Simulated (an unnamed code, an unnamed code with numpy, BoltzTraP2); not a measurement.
**RbGdS2: gap and masses at several levels of theory**

Wanted: gap, extrema and masses of RbGdS2 under several levels of theory at one cell.

Method: DFT PBEsol+U, scalar-relativistic, plane waves, PAW, in the first sound run; inputs show where later runs differ, in the unnamed code.

### 1. Set-up

Symmetry: R-3m, No. 166, trigonal system. Conventional cell: a = 4.110 Å, b = 4.110 Å, c = 22.900 Å, α = 90.00°, β = 90.00°, γ = 120.00°. Nearest to Rb lie 6 S at 3.32 Å. Nearest to Gd lie 6 S at 2.81 Å. S has 3 Gd at 2.81 Å and 3 Rb at 3.32 Å nearest. Farther neighbours and most contacts between anions are not listed.

### 2. Run at the given cell

The cell keeps its given size, so that the results do not carry the functional's error in volume. The ions relax in it.

Input file input.yaml:

```yaml
crystal:
  lattice:
    - [2.055, 1.186455, 7.633333]
    - [-2.055, 1.186455, 7.633333]
    - [0.0, -2.37291, 7.633333]
  atoms:
    - { symbol: Rb, position: [1.0, 0.0, 0.0] }
    - { symbol: Gd, position: [0.5, 0.5, 0.5], spin: 7.68 }
    - { symbol: S, position: [0.232, 0.232, 0.232] }
    - { symbol: S, position: [0.768, 0.768, 0.768] }
kpoints:
  mp_grid: { grid: [9, 9, 9] }
hamiltonian:
  xc: pbesol
  hubbard: { sites: [{ species: Gd, l: f, u_eff: 6.0 }] }
scf:
  occupations: { method: gaussian, width: 0.02 }
output:
  forces: true
  stress: true
  eigenvalues: true
  populations: true
magnetization:
  spin_polarized: true
relax:
  adjacent_minimum: "off"
  f_tol: 0.001
  max_steps: 60
```

The run is started by

```console
dft run input.yaml --threads 2 --pin off --max-ram 5120MiB --backend cpu --events-out ev --progress --plain --runs-dir out
```

Numbers of over 12 decimals in the logs are rounded to 6 here.

What it wrote:

```text
[...]
- { symbol: Gd, position: [0.500000, 0.500000, 0.500000] }
    - { symbol: S, position: [0.230982, 0.230982, 0.230982] }
    - { symbol: S, position: [0.769018, 0.769018, 0.769018] }
--- Löwdin populations: 4 sites ---
  site symbol       q [e]    m [muB]
     0     Rb      8.2488    -0.0017
     1     Gd     17.3794     7.0867
     2      S      6.6220    -0.0455
     3      S      6.6220    -0.0455
  spilling = 0.003279 (of n_electrons = 39.000000)
[key lines of the parts left out:]
SCF converged after 4 iterations
Magnetization: 7.0000 μB (23.0000 up, 16.0000 down)
Free energy (F): -14222.088819 eV
Fermi energy:    7.367929 eV
P = ⅓ Tr σ = -1.2751 GPa (-12.751 kbar)
```

The job ended after 87 s (2 threads of Intel Xeon Platinum 8259CL at 2.50GHz (Skylake/Cascade Lake), shared host; peak memory 0.97 GiB; 2.7 min of CPU time).

Relaxation path:

| step | energy less that of the first step (eV) | largest force component (eV/Å) |
| --- | --- | --- |
| 1 | 0.0000 | 0.1786 |
| 2 | -0.0006 | 0.1660 |
| 3 | -0.0042 | 0.0005 |
| 4 | -0.0042 | 0.0005 |

Forces are held to the 12 operations that the run works with; a distortion that breaks them can't arise in this run.

The atoms that moved most (Å):

| atom | dx | dy | dz | length |
| --- | --- | --- | --- | --- |
| S3 | 0.000 | 0.000 | -0.023 | 0.023 |
| S4 | 0.000 | 0.000 | 0.023 | 0.023 |

This step gave:

```yaml
free_energy: -14222.0888 eV
magnetization: 7.000 μB
absolute_magnetization: 7.184 μB
site_moments: -0.001574, 6.983, -0.03783, -0.03783 μB
pressure: -1.275 GPa
energy_per_atom: -3555.5222 eV
volume_per_atom: 27.92 Å³
gap_by_spin: 1.968, 2.523 eV
vbm_k: 0, 0, 0
cbm_k: 0.1111, -0.4444, -0.4444
gap_on_the_ground_state_mesh: 1.968 eV
direct_gap_on_the_ground_state_mesh: 2.578 eV
```

The relaxation ends 1.0 meV an atom lower, with a largest force component of 5.3e-4 eV/Å.

### 3. Curvature at the band edges

The curvature is taken from levels at small steps around each extremum, in 13 directions and at two step lengths.

Input file input.yaml:

```yaml
crystal:
  lattice:
    - [2.0550001704, 1.1864549016, 7.633333]
    - [-2.0550001704, 1.1864549016, 7.633333]
    - [0.0, -2.3729098032, 7.633333]
  atoms:
    - { symbol: Rb, position: [1.0, 0.0, 0.0] }
    - { symbol: Gd, position: [0.5, 0.5, 0.5], spin: 7.68 }
    - { symbol: S, position: [0.230982045, 0.230982045, 0.230982045] }
    - { symbol: S, position: [0.769017955, 0.769017955, 0.769017955] }
kpoints:
  mp_grid: { grid: [9, 9, 9] }
hamiltonian:
  xc: pbesol
  hubbard: { sites: [{ species: Gd, l: f, u_eff: 6.0 }] }
scf:
  occupations: { method: gaussian, width: 0.01 }
  n_extra_bands: 10
output:
  eigenvalues: true
  populations: true
  eigenstates:
    kpoints:
      - [0.0, -0.5, -0.5]
      - [0.002616507, -0.502616507, -0.5]
      - [0.001510641, -0.498489359, -0.503021283]
      - [0.009719061, -0.490280939, -0.490280939]
      - [0.002918335, -0.500781965, -0.502136369]
      - [0.000781965, -0.502918335, -0.497863631]
      - [0.008722564, -0.494977736, -0.493127586]
      - [-0.005022264, -0.508722564, -0.506872414]
      [... 98 more points cut here ...]
magnetization:
  spin_polarized: true
checkpoint:
  read: start.run
  write: ck
  compress: false
  write_wavefunctions: false
  write_every: 100000
```

What it wrote:

```text
[...]
k-point 84 ↓: bands = [... 16 lower, 9.7296, 10.3198, 10.3874, 10.6223, 10.7174, 10.7290, 10.7503, 10.8436, ... 6 higher]
Occupation matrices written to <dir>
--- Löwdin populations: 4 sites ---
  site symbol       q [e]    m [muB]
     0     Rb      8.2488    -0.0017
     1     Gd     17.3794     7.0867
     2      S      6.6220    -0.0455
     3      S      6.6220    -0.0455
  spilling = 0.003279 (of n_electrons = 39.000000)
[key lines of the parts left out:]
SCF converged after 2 iterations
Magnetization: 7.0000 μB (23.0000 up, 16.0000 down)
Free energy (F): -14222.088852 eV
Fermi energy:    7.368018 eV
```

Wall time 26 s (2 threads); peak memory 0.87 GiB; 50 s of CPU time.

This step gave:

| Item | Value |
| --- | --- |
| free energy | -14222.0889 eV |
| gap | 1.939 eV |
| least direct gap at the extrema | 2.567 eV |

Principal masses from central differences at 0.008 and 0.03 1/Å; none where several bands meet, where no mass tensor could be fitted or where the gap at the point is too small for a parabola. Band extrema:

| band | point | k1 | k2 | k3 | valleys in the zone | degeneracy | E - E_VBM (eV) | direct gap there (eV) | m1 (m_e) | m2 (m_e) | m3 (m_e) | DOS mass of one valley (m_e) | conductivity mass (m_e) | non-parabolicity (1/eV) |
| --- | --- | --- | --- | --- | --- | --- | --- | --- | --- | --- | --- | --- | --- | --- |
| conduction | F | 0 | -0.5 | -0.5 | 3 | 1 | 1.939 | 2.567 | 0.312 | 0.535 | 1.75 | 0.663 | 0.531 | - |
| valence | Γ | 0 | 0 | 0 | 1 | 2 | 0 | 3.057 | - | - | - | - | - | - |

The refined gap is 1.939 eV, 29 meV under the value on the ground-state mesh, which misses an extremum. Spin–orbit coupling is left out, and with these heavy atoms it can move the edges and change the masses.

### 4. Ground state, r2SCAN+U

The same cell under r2SCAN+U, with the cutoff that its files recommend.

This step: DFT r2SCAN+U, scalar-relativistic, plane waves, PAW (unnamed code).

input.yaml, the sections that differ from step 3:

```yaml
hamiltonian:
  xc: r2scan
  hubbard: { sites: [{ species: Gd, l: f, u_eff: 6.0 }] }
scf:
  occupations: { method: gaussian, width: 0.01 }
output:
  forces: true
  stress: true
  eigenvalues: true
  populations: true
# crystal, kpoints, magnetization: as in step 3
# checkpoint: removed
```

What it wrote:

```text
[...]
Crystal: 4 atoms, lattice volume = 111.668 Å³
Basis set: ecut = 500 eV, 2829 PW (Γ), FFT grids on a1−a3, a2−a3, a3, exchange–correlation on 120×120×240 points (64 copies of the dense FFT grid, shifted against one another)
Bands: 29, of which v1, the nominal top of the filled ones, is band 20 counted from 1 (19 counted from 0)
[...]
k-point 84 ↓: bands = [... 16 lower, 10.1697, 10.8001, 10.9389, 11.2533, 11.8083, 12.0849, 12.0969, 12.1579, ... 5 higher]
Occupation matrices written to <dir>
--- Löwdin populations: 4 sites ---
  site symbol       q [e]    m [muB]
     0     Rb      8.2333    -0.0019
     1     Gd     17.2650     7.1115
     2      S      6.6899    -0.0591
     3      S      6.6899    -0.0591
  spilling = 0.003124 (of n_electrons = 39.000000)
[key lines of the parts left out:]
SCF converged after 13 iterations
Magnetization: 7.0000 μB (23.0000 up, 16.0000 down)
Free energy (F): -14444.199499 eV
Fermi energy:    7.427769 eV
P = ⅓ Tr σ = 0.6306 GPa (6.306 kbar)
```

Run time: 61 s. Hardware: 2 threads; peak memory 1.3 GiB; 2 min of CPU time.

This step gave:

* free energy: -14444.1995 eV
* absolute magnetization: 7.250 μB
* site moments: -0.002272, 7.015, -0.05029, -0.05029 μB
* pressure: 0.6306 GPa
* energy per atom: -3611.0499 eV
* gap by spin: 2.409, 3.049 eV
* gap on the ground-state mesh: 2.409 eV
* direct gap on the ground-state mesh: 3.017 eV

At this level the gap is 2.41 eV on the k-mesh of the self-consistent run, which can miss the band edges. The cell carries a net spin moment of 7.00 μB and an absolute one of 7.25 μB.

### 5. Curvature at the band edges, r2SCAN+U

Input file input.yaml:

```yaml
crystal:
  lattice:
    - [2.0550001704, 1.1864549016, 7.633333]
    - [-2.0550001704, 1.1864549016, 7.633333]
    - [0.0, -2.3729098032, 7.633333]
  atoms:
    - { symbol: Rb, position: [1.0, 0.0, 0.0] }
    - { symbol: Gd, position: [0.5, 0.5, 0.5], spin: 7.72 }
    - { symbol: S, position: [0.230982045, 0.230982045, 0.230982045] }
    - { symbol: S, position: [0.769017955, 0.769017955, 0.769017955] }
kpoints:
  mp_grid: { grid: [9, 9, 9] }
hamiltonian:
  xc: r2scan
  hubbard: { sites: [{ species: Gd, l: f, u_eff: 6.0 }] }
scf:
  occupations: { method: gaussian, width: 0.01 }
  n_extra_bands: 10
output:
  eigenvalues: true
  populations: true
  eigenstates:
    kpoints:
      - [0.0, -0.5, -0.5]
      - [0.002616507, -0.502616507, -0.5]
      - [0.001510641, -0.498489359, -0.503021283]
      - [0.009719061, -0.490280939, -0.490280939]
      - [0.002918335, -0.500781965, -0.502136369]
      - [0.000781965, -0.502918335, -0.497863631]
      - [0.008722564, -0.494977736, -0.493127586]
      - [-0.005022264, -0.508722564, -0.506872414]
      [... 98 more points cut here ...]
magnetization:
  spin_polarized: true
checkpoint:
  read: start.run
  write: ck
  compress: false
  write_wavefunctions: false
  write_every: 100000
```

What it wrote:

```text
[...]
k-point 84 ↓: bands = [... 16 lower, 10.1697, 10.8001, 10.9389, 11.2533, 11.8083, 12.0849, 12.0969, 12.1579, ... 6 higher]
Occupation matrices written to <dir>
--- Löwdin populations: 4 sites ---
  site symbol       q [e]    m [muB]
     0     Rb      8.2333    -0.0019
     1     Gd     17.2650     7.1115
     2      S      6.6899    -0.0591
     3      S      6.6899    -0.0591
  spilling = 0.003124 (of n_electrons = 39.000000)
[key lines of the parts left out:]
SCF converged after 2 iterations
Magnetization: 7.0000 μB (23.0000 up, 16.0000 down)
Free energy (F): -14444.199499 eV
Fermi energy:    7.427769 eV
```

Run time: 47 s. Hardware: 2 threads; peak memory 1.2 GiB.

Numbers from this step:

```yaml
gap: 2.379 eV
least_direct_gap_at_the_extrema: 3.008 eV
```

Principal masses from central differences at 0.008 and 0.03 1/Å; none where several bands meet, where no mass tensor could be fitted or where the gap at the point is too small for a parabola. Band extrema:

| band | point | k1 | k2 | k3 | valleys in the zone | degeneracy | E - E_VBM (eV) | direct gap there (eV) | m1 (m_e) | m2 (m_e) | m3 (m_e) | DOS mass of one valley (m_e) | conductivity mass (m_e) | non-parabolicity (1/eV) |
| --- | --- | --- | --- | --- | --- | --- | --- | --- | --- | --- | --- | --- | --- | --- |
| conduction | F | 0 | -0.5 | -0.5 | 3 | 1 | 2.379 | 3.008 | 0.324 | 0.549 | 1.68 | 0.669 | 0.545 | - |
| valence | Γ | 0 | 0 | 0 | 1 | 2 | 0 | 3.487 | - | - | - | - | - | - |

The gap goes from 1.94 eV at the first level to 2.38 eV.

### 6. The levels side by side

This step: a comparison of the levels above (unnamed code with numpy post-processing).

Conductivity masses. Electrons: from the curvature at the edge. Holes: thermal values at 300 K, over all valleys and branches. CPU times add up the ground-state, band and mass runs of each level on shared hosts; where the first level's ground state is a relaxation, they do not compare like with like.

| level | gap (eV) | VBM | CBM | electron conductivity mass (mₑ) | hole conductivity mass (mₑ) | CPU (s) |
| --- | --- | --- | --- | --- | --- | --- |
| PBEsol+U, PAW | 1.939 | Γ | F | 0.531 | 0.771 | 389 |
| r2SCAN+U, PAW | 2.379 | Γ | F | 0.545 | 0.82 | 502 |

### 7. Results

* PBEsol+U, PAW: gap 1.94 eV, Γ to F, electron conductivity mass 0.531 mₑ
* r2SCAN+U, PAW: gap 2.38 eV, Γ to F, electron conductivity mass 0.545 mₑ

**Reading.** The electron mass moves less than the gap (0.53 to 0.55 mₑ), so the choice among these levels matters little for it. No level here holds exact exchange; they are semilocal, with or without a Hubbard U, and such functionals tend to give gaps that are too small, so their spread is no measure of the error. All levels share one cell, so the differences come from the level of theory, with the cutoffs and files that go with it.

[Launcher and loader lines and one remark on files are left out of these logs.]

[Logs are printed without paths, hosts, clocks, repeated set-up lines and the standing remarks that a program may print on its own settings, such as how far it seeks lower states.]

[Hosts, paths, dates, database ids (printed as entryN), source tags and the programs' standing remarks are cut or masked in the printed files.]
